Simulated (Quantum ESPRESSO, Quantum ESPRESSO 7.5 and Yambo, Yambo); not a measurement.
# How the form of the self-energy moves the gap of SnO2 (Cassiterite)

How much does the gap of SnO2 (Cassiterite) depend on the approximation to the self-energy?

Method: PBE and many-body steps on it, plane waves, in Quantum ESPRESSO 7.5 and Yambo 5.3.0.

**What was measured.**

- Gap 3.6 eV: experimental gap quoted from earlier work; bulk crystal (quoted in “Study on the Photocatalytic Properties of Flower-Shaped SnO2”, 2022, pmc:9565917).

### 1. Starting point

Symmetry: P4_2/mnm, No. 136, tetragonal system. Conventional cell: a = 4.738 Å, b = 4.738 Å, c = 3.187 Å, α = 90.00°, β = 90.00°, γ = 90.00°. Nearest to Sn lie 6 O at 2.05 to 2.06 Å. O has 3 Sn at 2.05 to 2.06 Å nearest. Farther neighbours and most contacts between anions are not listed.

The cell and positions come from the Crystallography Open Database and are kept as given unless a step says otherwise.

### 2. Empty states on the mesh, 4×4×4 mesh, 247 bands

This step: Quantum ESPRESSO 7.5; DFT, PBE, plane waves, norm-conserving pseudopotentials.

The sums over transitions need many empty states on a uniform mesh; this step solves for them.

The input, pw.in:

```
&control
  calculation = 'nscf'
  prefix = 'x'
  outdir = 'o'
  pseudo_dir = 'pseudo'
/
&system
  ibrav = 0
  nat = 6
  ntyp = 2
  ecutwfc = 84.0
  nbnd = 247
  force_symmorphic = .true.
/
&electrons
  conv_thr = 1e-9
  electron_maxstep = 80
  diago_full_acc = .true.
  diago_thr_init = 5e-6
/
ATOMIC_SPECIES
  Sn 118.71 Sn.upf
  O 15.999 O.upf
CELL_PARAMETERS angstrom
  4.7380000000 0.0000000000 0.0000000000
  0.0000000000 4.7380000000 0.0000000000
  0.0000000000 0.0000000000 3.1865000000
ATOMIC_POSITIONS crystal
  Sn 0.0000000000 0.0000000000 0.0000000000
  Sn 0.5000000000 0.5000000000 0.5000000000
  O 0.3071000000 0.3071000000 0.0000000000
  O 0.1929000000 0.8071000000 0.5000000000
  O 0.6929000000 0.6929000000 0.0000000000
  O 0.8071000000 0.1929000000 0.5000000000
K_POINTS automatic
  4 4 4 0 0 0
```

Started as:

```
> OMP_NUM_THREADS=1 mpirun -n 4 pw.x -nk 4 -in pw.in > pw.out
```

Log:

```text
Program PWSCF v.7.5 starts

     This program is part of the open-source Quantum ESPRESSO suite
     for quantum simulation of materials; please cite
         "P. Giannozzi et al., J. Phys.:Condens. Matter 21 395502 (2009);
         "P. Giannozzi et al., J. Phys.:Condens. Matter 29 465901 (2017);
         "P. Giannozzi et al., J. Chem. Phys. 152 154105 (2020);
     in publications or presentations arising from this work. More details at

     Atomic positions and unit cell read from directory:
     o/x.save/

     Message from routine setup:
[...]
45.2284  45.2284  46.1404  46.1404  46.5071  46.5071  48.8842  48.8842
     [... 19 further rows ...]
   116.6566 116.6566 118.1098 118.1098 118.1579 118.1579 119.5315 119.5315
   119.8166 119.8166 121.0532 121.0532 121.2233 121.2233 122.1072

          k = 0.0000 0.2500 0.0000 (  6268 PWs)   bands (ev):

     [... further k-points ...]

     highest occupied, lowest unoccupied level (ev):    11.2482   12.5370

     XML data file, pseudopotentials, collected wavefunctions

=------------------------------------------------------------------------------=
   JOB DONE.
=------------------------------------------------------------------------------=
```

Elapsed: 1.8 min, on 4 MPI ranks of Arm Neoverse V1, shared host; peak memory 0.75 GiB.

This step gave:

- gap: 1.289 eV
- k of the valence top: 0, 0, 0
- k of the conduction bottom: 0, 0, 0
- least direct gap: 1.289 eV
- k points computed: 21
- lowest point of the top converged band, above the valence top: 109.8619 eV

On this mesh the gap is 1.289 eV.

The density comes from a self-consistent run that is not shown.

### 3. Conversion and set-up

This step: Yambo 5.3.0; conversion and set-up on PBE, plane waves, norm-conserving pseudopotentials.

The states are converted to the many-body program's format and the q mesh is built.

Started as:

```
> (cd o/x.save; p2y > p2y.log; mv SAVE ../..); yambo > setup.log
```

Log:

```text
 Yambo, version 5.3.0

 [02] CORE Variables Setup
 =========================

  [02.01] Unit cells
  ==================

  Cell kind             :  Unknown
  Atoms in the cell     :  Sn  O
  number of Sn atoms    :  2
  number of O  atoms    :   4

  List of atomic masses
  Mass of Sn    :  118.7100
  Mass of O     :  15.99900

  List of atomic coordinates    : [cc]
  Sn1       :  0.000000  0.000000  0.000000  order 1
  Sn2       :  4.476761  4.476761  3.010806  order 2
  O1       :  2.749627  2.749627  0.000000  order 3
  O2       :  1.727134  7.226388  3.010806  order 4
[...]
K/Q-points units:
 rlu = crystal or reduced units; cc = cartesian coordinates; iku = interal k-units

 Q [ 1]         [rlu]:  0.000000  0.000000  0.000000
 Q [ 2]         [rlu]:  0.000000  0.000000  0.250000
 Q [ 3]         [rlu]:  0.000000  0.000000 -0.500000
[...]
Q [ 8]         [rlu]:  0.000000 -0.500000  0.250000
 Q [ 9]         [rlu]:  0.000000 -0.500000 -0.500000
 Q [10]         [rlu]:  0.250000  0.250000  0.000000
     [... 9 further rows ...]
 Q [20]         [rlu]: -0.250000  0.250000 -0.250000
 Q [21]         [rlu]: -0.250000  0.250000  0.500000

  [03.01] X indexes
  =================

   [03.01.01] Sigma indexes
   ========================

 [06] Game Over & Game summary
```

### 4. G0W0, Godby-Needs plasmon pole

Now the one-shot GW correction: screening in the RPA, then the self-energy of the levels asked for.

This step: G0W0 on PBE, plane waves, norm-conserving pseudopotentials.

The input, gw2.in:

```
HF_and_locXC
gw0
dyson
ppa
em1d
rim_cut
RandQpts= 1000000
RandGvec= 1 RL
EXXRLvcs= 84 Ry
VXCRLvcs= 336 Ry
Chimod= "HARTREE"
% BndsRnXp
 1 | 121 |
%
NGsBlkXp= 9 Ry
% LongDrXp
 1 | 1 | 1 |
%
% GbndRnge
 1 | 121 |
%
DysSolver= "n"
ExtendOut
PPAPntXp= 27.21138 eV
% QPkrange
 1 | 1 | 33 | 36 |
%
```

Started as:

```
> OMP_NUM_THREADS=1 mpirun -n 4 yambo -F gw2.in -J gw2 -C gw2 > gw2.log
```

Log:

```text
 Yambo, version 5.3.0

 [02] CORE Variables Setup
 =========================

  [... cell, symmetries and grids as in the set-up ...]

  [02.05] Energies & Occupations
  ==============================

  [X] === General ===
  [X] Electronic Temperature                        :  0.000000  0.000000 [eV K]
  [X] Bosonic    Temperature                        :  0.000000  0.000000 [eV K]
  [X] Finite Temperature mode                       : no
  [X] El. density                                   :  0.95062E+24 [cm-3]
  [X] Fermi Level                                   :  11.24816 [eV]

  [X] === Gaps and Widths ===
  [X] Conduction Band Min                           :  1.288876 [eV]
  [X] Valence Band Max                              :  0.000000 [eV]
  [X] Filled Bands                                  :   34
  [X] Empty Bands                                   :   35  247
  [X] Direct Gap                                    :  1.288876 [eV]
  [X] Direct Gap localized at k                     :  1
  [X] Indirect Gap                                  :  1.288876 [eV]
  [X] Indirect Gap between kpts                     :  1  1
  [X] Last valence band width                       :  1.252527 [eV]
  [X] 1st conduction band width                     :  5.193998 [eV]

 [03] Transferred momenta grid and indexing
 ==========================================

 IBZ Q-points                                      :  21
 BZ  Q-points                                      :   64

 K/Q-points units:
 rlu = crystal or reduced units; cc = cartesian coordinates; iku = interal k-units

 Q [ 1]         [rlu]:  0.000000  0.000000  0.000000
 Q [ 2]         [rlu]:  0.000000  0.000000  0.250000
 Q [ 3]         [rlu]:  0.000000  0.000000 -0.500000
 Q [ 4]         [rlu]:  0.000000  0.250000  0.000000
 Q [ 5]         [rlu]:  0.000000  0.250000  0.250000
 Q [ 6]         [rlu]:  0.000000  0.250000 -0.500000
 Q [ 7]         [rlu]:  0.000000 -0.500000  0.000000
 Q [ 8]         [rlu]:  0.000000 -0.500000  0.250000
 Q [ 9]         [rlu]:  0.000000 -0.500000 -0.500000
 Q [10]         [rlu]:  0.250000  0.250000  0.000000
     [... 9 further rows ...]
 Q [20]         [rlu]: -0.250000  0.250000 -0.250000
 Q [21]         [rlu]: -0.250000  0.250000  0.500000

 [04] Coloumb potential Random Integration (RIM)
 ===============================================

  [04.01] RIM initialization
  ==========================

  * Diagonal components only detected *

  8 x (sBL volume)        :  0.064232 [a.u.]
  sBZ random points       :  1000000
  Points outside the sBZ  :   7992674
  RL volume               :  0.513853 [a.u.]
  Integrated volume       :  0.514324 [a.u.]

  [04.02] RIM integrals
  =====================

  Gamma point sphere radius             :  0.072644 [a.u.]
  Points outside the sphere             :   799713
  [Int_sBZ(q=0) 1/q^2]*(Vol_sBZ)^(-1/3) =:  7.541870
                                 should be <:  7.795600

  Summary of Coulomb integrals for non-metallic bands |Q|[au] RIM/Bare

  Q [1] 0.100000E-4 0.967452 * Q [4] 0.175439 0.953374
  Q [19] 0.248108 0.995592 * Q [10] 0.248108 0.994735
  Q [2] 0.260860 1.178302 * Q [5] 0.314367 1.089818
  Q [7] 0.350878 0.993213 * Q [11] 0.360008 1.051976
  Q [20] 0.360008 1.053430 * Q [13] 0.392293 0.996431
  Q [8] 0.437222 1.022065 * Q [14] 0.471107 1.016278
  Q [16] 0.496216 0.999063 * Q [3] 0.521720 1.045184
  Q [6] 0.550427 1.036830 * Q [17] 0.560605 1.008497
  Q [12] 0.577710 1.030447 * Q [21] 0.577710 1.030360
  Q [9] 0.628734 1.021636 * Q [15] 0.652752 1.018623
  Q [18] 0.720015 1.012895

 [WARNING] [Xp] User bands 1-121 break level degeneracy

 [05] Dipoles
 ============

  [05.01] Setup: observables and procedures
  =========================================

  [WARNING] [x,Vnl] slows the Dipoles computation. To neglect it rename the ns.kb_pp file

 [06] Dynamic Dielectric Matrix (PPA)
 ====================================

 [WR./gw2//ndb.pp]---------------------------------------------------------------
  Brillouin Zone Q/K grids (IBZ/BZ)                :   21   64   21   64
  RL vectors                                       :   7807 [WF]
  Coulomb cutoff potential                         : none
  Electronic Temperature                           :  0.000000 [K]
  Bosonic    Temperature                           :  0.000000 [K]
  PPA    diel. fun.  energies                      : Perdew, Burke & Ernzerhof(X)+Perdew, Burke & Ernzerhof(C)
  wavefunctions                                    : Perdew, Burke & Ernzerhof(X)+Perdew, Burke & Ernzerhof(C)
  Global Gauge                                     : length
  X matrix size                                    :  233
  X band range                                     :    1  121
  X e/h energy range                               : -1.000000 -1.000000 [eV]
  X Time ordering                                  : R
  X Hxc Kernel                                     : HARTREE
  X Drude frequency                                :  0.000000  0.000000
  X poles                                          :  100.0000 [o/o]
  RL vectors in the sum                            :   7807
  [r,Vnl] included                                 : yes
  Field direction                                  :  0.577350E-5  0.577350E-5  0.577350E-5
  BZ energy Double Grid                            : no
  BZ energy DbGd points                            : 0
  BZ Q point size factor                           : -1.000000
  X Optical Averaged directions                    : none

 [07] Local Exchange-Correlation + Non-Local Fock
 ================================================

 [VXC] Plane waves :   50163
 [EXS] Plane waves :   6281

 QP @ state[ 1 ] K range:  1  1
 QP @ state[ 1 ] b range:   33   36

 [xc] Functional : Perdew, Burke & Ernzerhof(X)+Perdew, Burke & Ernzerhof(C)
 [xc] LIBXC used to calculate xc functional
  PP Number of Atomic Species                      :  2
  NLCC RL compoments                               :   50163
  PP Number of Atomic Species                      :  2
  NLCC RL compoments                               :   50163

 [xc] E_xc :  -50.05440 [Ha]
      E_xc :  -100.1088 [Ry]

  Local XC kind (lXC) : Perdew, Burke & Ernzerhof(X)+Perdew, Burke & Ernzerhof(C)
  Non-Local XC kind (nlXC) : Hartree-Fock

  Corrections @ K [1] :  [eV]
 <33|nlXC|33> = -25.49616 -0.37216E-17 <33|lXC|33> = -19.98046  0.94408E-16
 <34|nlXC|34> = -26.18291  0.10889E-16 <34|lXC|34> = -20.31378 -0.62041E-23
 <35|nlXC|35> = -12.63275  0.61482E-17 <35|lXC|35> = -16.49766  0.40569E-19
 <36|nlXC|36> = -10.66763  0.35746E-17 <36|lXC|36> = -16.29486  0.18884E-15

 [08] Dyson equation: Newton solver
 ==================================

  [08.01] G0W0 (W PPA)
  ====================

  [  GW  ] Bands range     :    1  121
  [GW/PPA] G damping       :  0.100000 [eV]

  QP @ state[ 1 ] K range:  1  1
  QP @ state[ 1 ] b range:   33   36

   Sc/G bands                                       :    1  121
   Sc/G damping                                     :  0.100000 ev
   Sc bands terminator                              : no
   Sx RL components                                 :   6281

   QP @ state[ 1 ] K range                          :  1  1
   QP @ state[ 1 ] b range                          :   33   36
   GF energies kind                                 : Perdew, Burke & Ernzerhof(X)+Perdew, Burke & Ernzerhof(C)
   GF WF`s kind                                     : Perdew, Burke & Ernzerhof(X)+Perdew, Burke & Ernzerhof(C)
   Xs energies kind                                 : Perdew, Burke & Ernzerhof(X)+Perdew, Burke & Ernzerhof(C)
   Xs WF`s kind                                     : Perdew, Burke & Ernzerhof(X)+Perdew, Burke & Ernzerhof(C)

 [11] Game Over & Game summary
```

This step gave:

| Property | Result |
| --- | --- |
| G0W0 gap on the points computed | 2.727 eV |
| starting gap on the mesh | 1.289 eV |
| k of the valence top | 0, 0, 0 |
| k of the conduction bottom | 0, 0, 0 |
| least direct G0W0 gap on the computed points | 2.727 eV |
| Z at the valence top | 0.7874 |
| Z at the conduction bottom | 0.8407 |

The gap on the mesh goes from 1.29 eV to 2.73 eV, a correction of +1.44 eV.

(Continued in part 2 of 2.)

[Paths, hosts, dates, memory and timing lines, banners, echoed tables and standing remarks are left out of the program output.]

[Logs are printed without paths, hosts, clocks, repeated set-up lines and the standing remarks that a program may print on its own settings, such as how far it seeks lower states.]

[Runs of the session that timed out or met a known fault of the program may be left out.]

[Hosts, paths, dates, database ids (printed as entryN), source tags and the programs' standing remarks are cut or masked in the printed files.]
